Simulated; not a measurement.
## One crystal, many levels of theory: WSe2 (layers cut from the bulk crystal)

Aim: the gap of WSe2 (layers cut from the bulk crystal) at several levels of theory on one structure, with the time that each takes.

Program: an electronic-structure code. Level of theory: density functionals, hybrids and G0W0, plane waves, PAW. Results are calculated unless marked as measured.

## Step 1: Set-up

The cell holds 6 atoms: 4 Se and 2 W. Its edges and angles: a = 3.236 Å, b = 3.236 Å, c = 42.300 Å, α = 90.0°, β = 90.0°, γ = 120.0°. It derives from WSe2. Regions: layer 1, 3 atoms (2 Se and 1 W); layer 2, 3 atoms (2 Se and 1 W). Vacuum lies along c.

The structure was relaxed with PBEsol-D3(BJ). At the settings of the band run the largest force is still 0.10 eV/Å. The runs that relaxed it are not among those shown. Spin-orbit coupling is left out unless a step names it. The Coulomb interaction is cut off across the vacuum.

## Step 2: PBEsol on the 6×6×1 mesh

Levels along a band path, at the cheap level, show where the edges lie and whether the meshes to come will hold them.

This step: DFT, PBEsol, plane waves, PAW; PAW set soft_1.

File input.yaml:

```yaml
crystal:
  lattice:
    - [3.2356349144, 0.0, 0.0]
    - [-1.6178174572, 2.8021420333, 0.0]
    - [0.0, 0.0, 42.3]
  atoms:
    - { symbol: Se, position: [0.3333333333, 0.6666666667, 0.3868597119] }
    - { symbol: W, position: [0.6666666667, 0.3333333333, 0.4265890927] }
    - { symbol: Se, position: [0.3333333333, 0.6666666667, 0.4663329842] }
    - { symbol: Se, position: [0.6666666667, 0.3333333333, 0.5336670158] }
    - { symbol: W, position: [0.3333333333, 0.6666666667, 0.5734109073] }
    - { symbol: Se, position: [0.6666666667, 0.3333333333, 0.6131402881] }
  periodic: [true, true, false]
kpoints:
  mp_grid: { grid: [6, 6, 1] }
  band_path:
    path:
      - [0, 0, 0]
      - [0.5, 0, 0]
      - [0.3333333333333, 0.3333333333333, 0]
      - [0, 0, 0]
    npoints: 10
hamiltonian:
  xc: pbesol
  pseudopotentials: { kind: paw, paw: { folder: soft_1 }, xc_functional: pbe }
scf:
  occupations: { method: fermi_dirac, width: 0.02 }
  n_extra_bands: 6
output:
  eigenvalues: true
  forces: true
  stress: true
  write_density: true
  write_potential: true
  elf: true
  volumetric_format: npy
```

The run is started by

```bash
> dft run input.yaml --threads 2 --pin off --max-ram 92160MiB --backend cuda --events-out ev --progress --plain --runs-dir out --devices 1 --max-vram 13GiB
```

Numbers of over 12 decimals in the logs are rounded to 6 here.

Output:

```text
scf.n_extra_bands = 6 over 46 filled bands (N_el = 92.0): the run solves 52 bands
GPUs: using 1 of 1 available (devices: 1).
Engine: dft, x86_64-unknown-linux-gnu
Pseudopotentials: kind: paw
Pseudopotential: Se, paw, valence charge 16, recommended cutoff 420 eV (normal), soft_1/Se.paw
Pseudopotential: W, paw, valence charge 14, recommended cutoff 420 eV (normal), soft_1/W.paw
Functional definition: PBEsol
  exchange = pbesol_x
  correlation = pbesol_c
device memory: the entry about to start is reckoned to put 4.1 GiB on a device that reports 55.5 GiB free (of which the cap on the GPU budget leaves the run 13.0 GiB)
GPU FFT provider: cuFFT
GPU libraries: cuBLAS 13.8.2, cuFFT 12.4.0, cuSOLVER 12.3.4
Crystal: 6 atoms, lattice volume = 383.522 Å³
Basis set: ecut = 420 eV, 7641 PW (Γ), exchange–correlation on 48×48×576 points (8 copies of the dense FFT grid, shifted against one another)
Bands: 52, of which v1, the nominal top of the filled ones, is band 46 counted from 1 (45 counted from 0)
Symmetry: 12 space group operations
Space group: P-3m1 (ITA 164), of the structure as read, at distance tolerance 7.3e-5 Å
k-points: 7 of 36
Non-local potential: Se, projectors of the file, l = 0: 2, l = 1: 2, l = 2: 3, l = 3: 1
Non-local potential: W, projectors of the file, l = 0: 3, l = 1: 2, l = 2: 2, l = 3: 1
PAW form: soft (Blöchl's): semilocal exchange-correlation on the pseudo side does not see the compensation charge
PAW frozen core: Se, regenerated for the run's functional, and the local potential with it (the file was generated under x = pbe(κ = 0.804, μ = 0.219515), c = pbe(β = 0.066725))
PAW frozen core: W, regenerated for the run's functional, and the local potential with it (the file was generated under x = pbe(κ = 0.804, μ = 0.219515), c = pbe(β = 0.066725))
PAW one-centre angular grid: Se, 590 points (default); XC on 64 Gauss nodes
PAW one-centre angular grid: W, 590 points (default); XC on 64 Gauss nodes
Initial density: superposition of atomic densities (neutral atoms: chi_scale 0, normalization atom)
Initial wavefunctions: pseudopotential atomic-orbital guess
GPU buffer pool allocated for 165888 grid points (all kernels)
GPU transforms: local potential and band sums: pruned to the plane-wave sphere, on 24×24×288
Functional: x = pbesol(κ = 0.804, μ = 0.123457), c = pbesol(β = 0.046)
iter 1 solved again at ethr=2.79e-3 eV; its pass at ethr=3.10e-3 eV (dr2=2.56e0 eV) is discarded
SCF iter   1: F=—  HF=-42216.212078 eV  |F-HF|=—  |Δ(HF+E_count)|=         —  Δρ=1.90e-2  dr2=2.52e0  ethr=2.79e-3  ⟨swp⟩=1.9  Hψ=2577  notcnv=0
preconditioner: auto → Resta (q_TF=auto, 2.151 Å⁻¹)  ε∞=2.9  [insulator: Δε(μ)=1.182 eV  Ē_g=8.261 eV  σ=0.020 eV  W_gap=1.00  n_scr=28 (ndim 8)  ℏωp=11.4 eV  f_vac=0.688  D(μ)=0.00/eV (n_scr^D=0)  ε∞_Penn≈2.9  vacuum switching on, ρ_ref=4.9e-3 e/Å³]
SCF iter   2: F=—  HF=-42215.620094 eV  |F-HF|=—  |Δ(HF+E_count)|=   5.92e-1  Δρ=1.07e-2  dr2=4.13e-1  ethr=2.74e-3  ⟨swp⟩=3.3  Hψ=640  notcnv=0
SCF iter   3: F=—  HF=-42215.555371 eV  |F-HF|=—  |Δ(HF+E_count)|=   6.47e-2  Δρ=5.41e-3  dr2=4.26e-1  ethr=4.49e-4  ⟨swp⟩=4.0  Hψ=803  notcnv=0  defer=8
SCF iter   4: F=—  HF=-42215.494706 eV  |F-HF|=—  |Δ(HF+E_count)|=   6.07e-2  Δρ=1.55e-3  dr2=1.33e-2  ethr=4.49e-4  ⟨swp⟩=3.1  Hψ=506  notcnv=0  defer=8
SCF iter   5: F=—  HF=-42215.498179 eV  |F-HF|=—  |Δ(HF+E_count)|=   3.47e-3  Δρ=8.22e-4  dr2=2.69e-2  ethr=1.45e-5  ⟨swp⟩=4.3  Hψ=883  notcnv=0  defer=8
SCF iter   6: F=—  HF=-42215.496183 eV  |F-HF|=—  |Δ(HF+E_count)|=   2.00e-3  Δρ=2.58e-4  dr2=2.78e-4  ethr=1.45e-5  ⟨swp⟩=3.3  Hψ=541  notcnv=0  defer=8
SCF iter   7: F=—  HF=-42215.496210 eV  |F-HF|=—  |Δ(HF+E_count)|=   2.69e-5  Δρ=9.43e-5  dr2=9.26e-5  ethr=3.02e-7  ⟨swp⟩=3.6  Hψ=860  notcnv=0  defer=8
SCF iter   8: F=—  HF=-42215.496752 eV  |F-HF|=—  |Δ(HF+E_count)|=   5.43e-4  Δρ=2.50e-5  dr2=4.65e-6  ethr=1.01e-7  ⟨swp⟩=2.9  Hψ=667  notcnv=0  defer=8
SCF iter   9: F=—  HF=-42215.496753 eV  |F-HF|=—  |Δ(HF+E_count)|=   3.55e-7  Δρ=1.19e-5  dr2=7.47e-7  ethr=5.05e-9  ⟨swp⟩=3.6  Hψ=742  notcnv=0  defer=8
SCF iter  10: F=-42215.496753 eV  HF=-42215.496753 eV  |F-HF|=2.99e-8  |Δ(HF+E_count)|=   1.89e-7  Δρ=2.55e-6  dr2=7.62e-8  ethr=1.09e-10  ⟨swp⟩=23.0  Hψ=4349  notcnv=0
SCF 1 converged in 10 iterations: F = -42215.496753 eV  dr2 = 7.62e-8
[...]
device memory: the entry about to start is reckoned to put 2.9 GiB on a device that reports 56.4 GiB free (of which the cap on the GPU budget leaves the run 13.0 GiB)
NSCF: frozen V_eff on 31 k-points
WARN: The input density's exchange-correlation potential varies sharply where the density is thin. Do not read a vacuum level from v_tot or v_xc, or from such a field of the output density. On a cell that repeats whose density bears no net charge and no dipole along the vacuum's axis use v_es (v_loc + v_h of the components); under efield.dipole_correction with no amplitude use v_es + v_field, which holds any external [...]
SCF converged after 10 iterations
Free energy (F): -42215.496753 eV
Harris-Foulkes:  -42215.496753 eV  (|F-HF|=2.99e-8)
Internal energy: -42215.496753 eV  (E = F + TS)
E sigma→0 (E₀):  -42215.496753 eV
Fermi energy:    -4.312453 eV
--- Per-component energies (eV) ---
  E_band       = -3318.909125
  E_kinetic    = 1294.284618
  E_local      = -570075.766193  (includes V_loc(G=0)·N_el)
  E_nonlocal   = -1455.894811
  E_hartree    = 284415.679164
  E_xc         = -873.557705
  E_vxc        = -828.192572  (∫ρ·V_xc dr)
  E_paw        = -25247.276366  (= ΣΔE_a)
  E_vpaw       = -1084.661042  (= ΣTr[D̂ρ^β])
  E_aug_tail   = -0.001161  (compensation charges beyond the density's cutoff)
  E_ewald      = 269722.558177
  E_core_change = 4.477523  (= ΣΔE_core)
  E_smearing   = -0.000000  (= −TS)
  E_closure    = 0.000000  (closes the sum)
  Σ components = -42215.496753   (vs F -42215.496753, Δ=0.00e0)
--- Forces (eV/Å), atoms counted from 1 ---
  atom   1  Se     0.00000000     0.00000000    -0.09523706
  atom   2  W      0.00000000    -0.00000000    -0.09939931
  atom   3  Se    -0.00000000     0.00000000    -0.03545886
  atom   4  Se    -0.00000000    -0.00000000     0.03545886
  atom   5  W      0.00000000     0.00000000     0.09939931
  atom   6  Se    -0.00000000    -0.00000000     0.09523706
  max |Σ_I F_I| component: 1.50e-17 eV/Å
--- 2D stress c σ (N/m, compression-positive) ---
        4.130194       0.000000       0.000000
        0.000000       4.130194       0.000000
        0.000000       0.000000       0.000000
  P = ½ c Tr σ = 4.1302 N/m
--- Band table (eV; the first three rows and the last of 7) ---
  k-point 0: bands = [... 42 lower, -6.1883, -6.1883, -5.8266, -4.8569, -2.0388, -2.0388, -1.9512, -1.9512, ... 2 higher]
  k-point 1: bands = [... 42 lower, -6.5678, -6.2474, -5.8749, -5.5273, -3.0231, -2.7233, -2.4652, -2.4154, ... 2 higher]
  k-point 2: bands = [... 42 lower, -6.5323, -6.3368, -6.2626, -6.1231, -3.1172, -2.7351, -2.6855, -2.5799, ... 2 higher]
  k-point 6: bands = [... 42 lower, -7.4969, -7.4969, -5.2435, -5.0285, -3.2764, -3.2764, -2.8378, -1.9787, ... 2 higher]
```

It took 6.6 s on 1 × NVIDIA H100 80GB HBM3 (shared by 6 runs) with 2 threads of AMD EPYC 7R13 (Zen 3), shared host; peak memory 1.1 GiB.

In the SCF lines HF is the Harris–Foulkes energy and dr2 the Hartree energy of the density residual, in eV; the loop may stop once dr2 is under the threshold and the program's other checks hold. Hψ counts applications of the Hamiltonian.

Numbers from this step:

```yaml
filled_bands: 46
gap: 1.125 eV
valence_top_at: Γ
conduction_bottom_at: k = (0.167, 0.167, 0.000)
least_direct_gap: 1.752 eV
cell_height: 42.3 Å
thickness_between_outer_atoms: 9.572 Å
ionisation_potential_top_face: 4.857 eV
electron_affinity_top_face: 3.732 eV
```

The gap is indirect, with the least direct gap 0.63 eV higher.

## Step 3: PBEsol+SOC on the 6×6×1 mesh

The many-body steps leave out spin-orbit coupling, so its effect is taken from a two-component run, with twice the bands.

This step: DFT, PBEsol with spin-orbit coupling, plane waves, PAW; PAW set soft_1.

input.yaml, as its differences from that of step 2:

```diff
@@ -17,13 +17,16 @@
     path:
-      - [0, 0, 0]
-      - [0.5, 0, 0]
-      - [0.3333333333333, 0.3333333333333, 0]
-      - [0, 0, 0]
-    npoints: 10
+      - [0.0, 0.0, 0.0]
+      - [0.5, 0.0, 0.0]
+      - [0.3333333333, 0.3333333333, 0.0]
+      - [0.1666666667, 0.1666666667, 0.0]
+    npoints: 1
 hamiltonian:
   xc: pbesol
-  pseudopotentials: { kind: paw, paw: { folder: soft_1 }, xc_functional: pbe }
+  pseudopotentials: { kind: paw_fr, paw: { folder: soft_1 }, xc_functional: pbe }
 scf:
   occupations: { method: fermi_dirac, width: 0.02 }
-  n_extra_bands: 6
+  n_extra_bands: 12
+magnetization:
+  noncollinear: true
+  spin_orbit: true
 output:
@@ -32,5 +35 @@
   stress: true
-  write_density: true
-  write_potential: true
-  elf: true
-  volumetric_format: npy
```

Output:

```text
[...]
GPUs: using 1 of 1 available (devices: 1).
[...]
non-collinear run that drives no moment, with spin-orbit: no starting moment large enough to seed its density (crystal.atoms[].spin), no starting occupations that ask for one, no magnetisation constraint and no magnetic field, so the semilocal B_xc is pinned to zero
[...]
GPU FFT provider: cuFFT
GPU libraries: cuBLAS 13.8.2, cuFFT 12.4.0, cuSOLVER 12.3.4
Crystal: 6 atoms, lattice volume = 383.522 Å³
Basis set: ecut = 420 eV, 7641 PW (Γ), exchange–correlation on 48×48×576 points (8 copies of the dense FFT grid, shifted against one another)
Bands: 104, of which v1, the nominal top of the filled ones, is band 92 counted from 1 (91 counted from 0)
Symmetry: 12 space group operations + 12 with time reversal
[...]
k-points: 7 of 36
[...]
atom   2  W      0.00000000    -0.00000000    -0.10050130
  atom   3  Se     0.00000000     0.00000000    -0.02185087
  atom   4  Se     0.00000000    -0.00000000     0.02185087
  atom   5  W      0.00000000     0.00000000     0.10050130
  atom   6  Se    -0.00000000    -0.00000000     0.10540238
  max |Σ_I F_I| component: 1.39e-17 eV/Å
--- 2D stress c σ (N/m, compression-positive) ---
        4.096726       0.000000       0.000000
        0.000000       4.096726       0.000000
        0.000000       0.000000       0.000000
  P = ½ c Tr σ = 4.0967 N/m
--- Band table (eV; the first three rows and the last of 7) ---
  k-point 0: bands = [... 88 lower, -5.7018, -5.7018, -4.7969, -4.7969, -2.1872, -2.1872, -2.1186, -2.1186, ... 8 higher]
  k-point 1: bands = [... 88 lower, -5.8114, -5.8114, -5.4808, -5.4808, -3.0216, -3.0216, -2.7315, -2.7315, ... 8 higher]
  k-point 2: bands = [... 88 lower, -6.1537, -6.1537, -6.0299, -6.0299, -3.1433, -3.1433, -2.7980, -2.7980, ... 8 higher]
  k-point 6: bands = [... 88 lower, -5.3630, -5.3630, -4.8782, -4.8782, -3.3558, -3.3558, -3.2772, -3.2772, ... 8 higher]
[key lines of the parts left out:]
SCF converged after 11 iterations
Magnetization: |M| = 0.0000 μB,  M = (+0.0000, +0.0000, +0.0000) μB
Free energy (F): -42264.387894 eV
Fermi energy:    -4.284570 eV
```

Run time: 13 s. Hardware: 1 × NVIDIA H100 80GB HBM3 (shared by 6 runs) with 2 threads; peak memory 1.2 GiB; 12 s of CPU time.

This step gave:

| Quantity | Value |
| --- | --- |
| gap | 1.060 eV |
| valence top at | Γ |
| conduction bottom at | k = (0.167, 0.167, 0.000) |
| least direct gap | 1.522 eV |
| cell height | 42.3 Å |
| thickness between outer atoms | 9.572 Å |
| ionisation potential (top face) | 4.797 eV |
| electron affinity (top face) | 3.737 eV |

The gap stands −0.07 eV against PBEsol.

## Step 4: HSE06 on the 6×6×1 mesh

The screened hybrid is the usual rung above semilocal functionals: a quarter of exact exchange, cut off beyond a few ångström.

This step: DFT, HSE06, plane waves, PAW; PAW set soft_1.

input.yaml, the sections that differ from step 3:

```yaml
hamiltonian:
  xc: hse06
  pseudopotentials: { kind: paw, paw: { folder: soft_1 } }
scf:
  occupations: { method: fixed }
  n_extra_bands: 6
output:
  eigenvalues: true
  write_density: true
  write_potential: true
  elf: true
  volumetric_format: npy
# crystal, kpoints: as in step 3
# magnetization: removed
```

Output:

```text
[...]
GPUs: using 1 of 1 available (devices: 1).
[...]
davidson cushion auto → on  (no smearing: the cushion is to keep the highest requested band from converging to the state above it; pin scf.eigensolver.cushion to override)
[...]
GPU FFT provider: cuFFT
GPU libraries: cuBLAS 13.8.2, cuFFT 12.4.0, cuSOLVER 12.3.4
Crystal: 6 atoms, lattice volume = 383.522 Å³
Basis set: ecut = 420 eV, 7641 PW (Γ)
[...]
k-point 0: bands = [... 42 lower, -6.6626, -6.6626, -6.2275, -5.1734, -1.7073, -1.7073, -1.5991, -1.5991, ... 2 higher]
  k-point 1: bands = [... 42 lower, -7.1364, -6.8030, -6.3051, -5.9146, -2.7464, -2.4324, -2.1396, -2.0947, ... 2 higher]
  k-point 2: bands = [... 42 lower, -7.0433, -6.8420, -6.8219, -6.6695, -2.8456, -2.4548, -2.3869, -2.2867, ... 2 higher]
  k-point 6: bands = [... 42 lower, -8.1996, -8.1996, -5.5639, -5.3366, -3.0840, -3.0840, -2.4992, -1.5704, ... 2 higher]
  the weakly bound empty levels are not read free of the cell's end (exact_exchange)
[key lines of the parts left out:]
Free energy (F): -42659.192212 eV
Fermi energy:    -5.173404 eV
```

Wall time 35 s (1 × NVIDIA H100 80GB HBM3 (shared by 6 runs) with 2 threads); peak memory 1.7 GiB.

This step gave:

```
gap                             : 1.648 eV
valence top at                  : Γ
conduction bottom at            : k = (0.167, 0.167, 0.000)
least direct gap                : 2.253 eV
ionisation potential (top face) : 5.173 eV
electron affinity (top face)    : 3.525 eV
```

The gap stands +0.52 eV against PBEsol.

## Step 5: G0W0@PBEsol, 6×6×1 mesh, 510 empty bands, screening to 70 eV, PAW set soft_1 files

G0W0 replaces the xc potential by the self-energy, built once from these orbitals. Only a window of levels is corrected, while the sums run over the empty bands that the input names. This step takes PAW set soft_1 files.

This step: G0W0 on PBEsol, plane waves, PAW; PAW set soft_1.

File input.yaml:

```yaml
crystal:
  lattice:
    - [3.2356349144, 0.0, 0.0]
    - [-1.6178174572, 2.8021420333, 0.0]
    - [0.0, 0.0, 42.3]
  atoms:
    - { symbol: Se, position: [0.3333333333, 0.6666666667, 0.3868597119] }
    - { symbol: W, position: [0.6666666667, 0.3333333333, 0.4265890927] }
    - { symbol: Se, position: [0.3333333333, 0.6666666667, 0.4663329842] }
    - { symbol: Se, position: [0.6666666667, 0.3333333333, 0.5336670158] }
    - { symbol: W, position: [0.3333333333, 0.6666666667, 0.5734109073] }
    - { symbol: Se, position: [0.6666666667, 0.3333333333, 0.6131402881] }
  periodic: [true, true, false]
kpoints:
  mp_grid: { grid: [6, 6, 1] }
hamiltonian:
  xc: pbesol
  pseudopotentials: { kind: paw, paw: { folder: soft_1 }, xc_functional: pbe }
scf:
  occupations: { method: fixed }
  convergence: { dr2_threshold: 1.0e-10 }
gw:
  n_empty_bands: 510
  ecut_chi: 70.0
  qp_bands: [v2, c2]
  qp_kpoints: band_edges
  screening: { model: contour_deformation }
```

Output:

```text
GPUs: using 1 of 1 available (devices: 1).
[...]
GPU FFT provider: cuFFT
GPU libraries: cuBLAS 13.8.2, cuFFT 12.4.0, cuSOLVER 12.3.4
Crystal: 6 atoms, lattice volume = 383.522 Å³
Basis set: ecut = 420 eV, 7641 PW (Γ)
Bands: 56, of which v1, the nominal top of the filled ones, is band 46 counted from 1 (45 counted from 0)
[... 1 set-up line as in the run before ...]
[...]
k-points: 7 of 36
[...]
1    48     -2.7226   -13.2747    -3.6771   -17.5025  0.7482    -2.1638    -2.1720  root
[...]
6    45     -5.2427   -18.1768     0.6243   -17.5505  0.7454    -5.2447    -5.2447  root
     6    46     -5.0278   -18.5888     0.5215   -18.1153  0.7459    -4.9798    -4.9797  root
     6    47     -3.2756   -15.6061    -3.7307   -19.9791  0.7413    -2.6239    -2.6334  root
     6    48     -3.2756   -15.6061    -3.7307   -19.9791  0.7413    -2.6239    -2.6334  root
[key lines of the parts left out:]
SCF converged after 14 iterations
Free energy (F): -42215.496775 eV
Fermi energy:    -4.856275 eV
```

Elapsed: 32 s, on 1 × NVIDIA H100 80GB HBM3 (shared by 6 runs) with 2 threads; peak memory 2 GiB; 43 s of CPU time.

Numbers from this step:

```yaml
bands_summed: 556
plane_waves_in_the_screening_matrix: 501
g0w0_gap_on_the_mesh: 1.566 eV
k_of_the_valence_top: 0, 0, 0
k_of_the_conduction_bottom: 0.1667, 0.1667, 0
starting_gap_on_the_mesh: 1.125 eV
least_direct_g0w0_gap_on_the_computed_points: 2.346 eV
```

The gap on the mesh goes from 1.12 eV to 1.57 eV, a correction of +0.44 eV. Between the two edge states, bare exchange in place of the xc potential would open the gap by 4.49 eV, and correlation takes back 4.05 eV.

## Step 6: All levels together

Times are wall times on 1 × NVIDIA H100 80GB HBM3 (shared by 6 runs) with 2 threads of AMD EPYC 7R13 (Zen 3), shared host, good to a factor of about two. G0W0 rows are gaps on the mesh, lowered by the amount that the mesh misses the start's edges, a rough step that assumes the same correction there, and left as they are where G0W0 moved an edge. Each GW time includes its own self-consistent start, and the row with a band path holds that path's cost.

```
      level   mesh  empty bands, cutoff  gap (eV)  least direct gap (eV)   time
     PBEsol  6×6×1                    -      1.12                   1.75  6.6 s
 PBEsol+SOC  6×6×1                    -      1.06                   1.52   13 s
      HSE06  6×6×1                    -      1.65                   2.25   35 s
G0W0@PBEsol  6×6×1           510, 70 eV      1.57                      -   32 s
```

## Step 7: Outcome

```json
{
 "PBEsol": "1.12 eV",
 "PBEsol+SOC": "1.06 eV",
 "HSE06": "1.65 eV",
 "G0W0@PBEsol": "1.57 eV (556 bands)",
 "how G0W0 is read": "gap on the mesh, lowered by the amount that the mesh misses the start's edges, a rough step that assumes the same correction there",
 "known limits": "not at the basis limit; coarse mesh for a sheet; no spin-orbit coupling"
}
```

What this shows: The lowest rung within 0.25 eV of G0W0@PBEsol is HSE06 (1.65 eV). Of the functionals, HSE06 lies nearest G0W0@PBEsol (+0.08 eV). Spin-orbit coupling changes the PBEsol gap by −0.07 eV; only rows marked SOC hold it. Bands and cutoff are finite, so the gap is not at the basis limit. The miss can reach some tenths of an eV and take either sign; the mesh is an error of its own. The mesh in the plane is coarse for a sheet; gap and any exciton binding can still move on denser ones.

[Paths, hosts, dates, memory and timing lines, banners, echoed tables and standing remarks are left out of the program output.]

[Logs are printed without paths, hosts, clocks, repeated set-up lines and the standing remarks that a program may print on its own settings, such as how far it seeks lower states.]

[Runs of the session that timed out or met a known fault of the program may be left out.]

[Cells called generated may have been cut or substituted from an entry of the Crystallography Open Database or the Materials Project.]

[Hosts, paths, dates, database ids (printed as entryN), source tags and the programs' standing remarks are cut or masked in the printed files.]
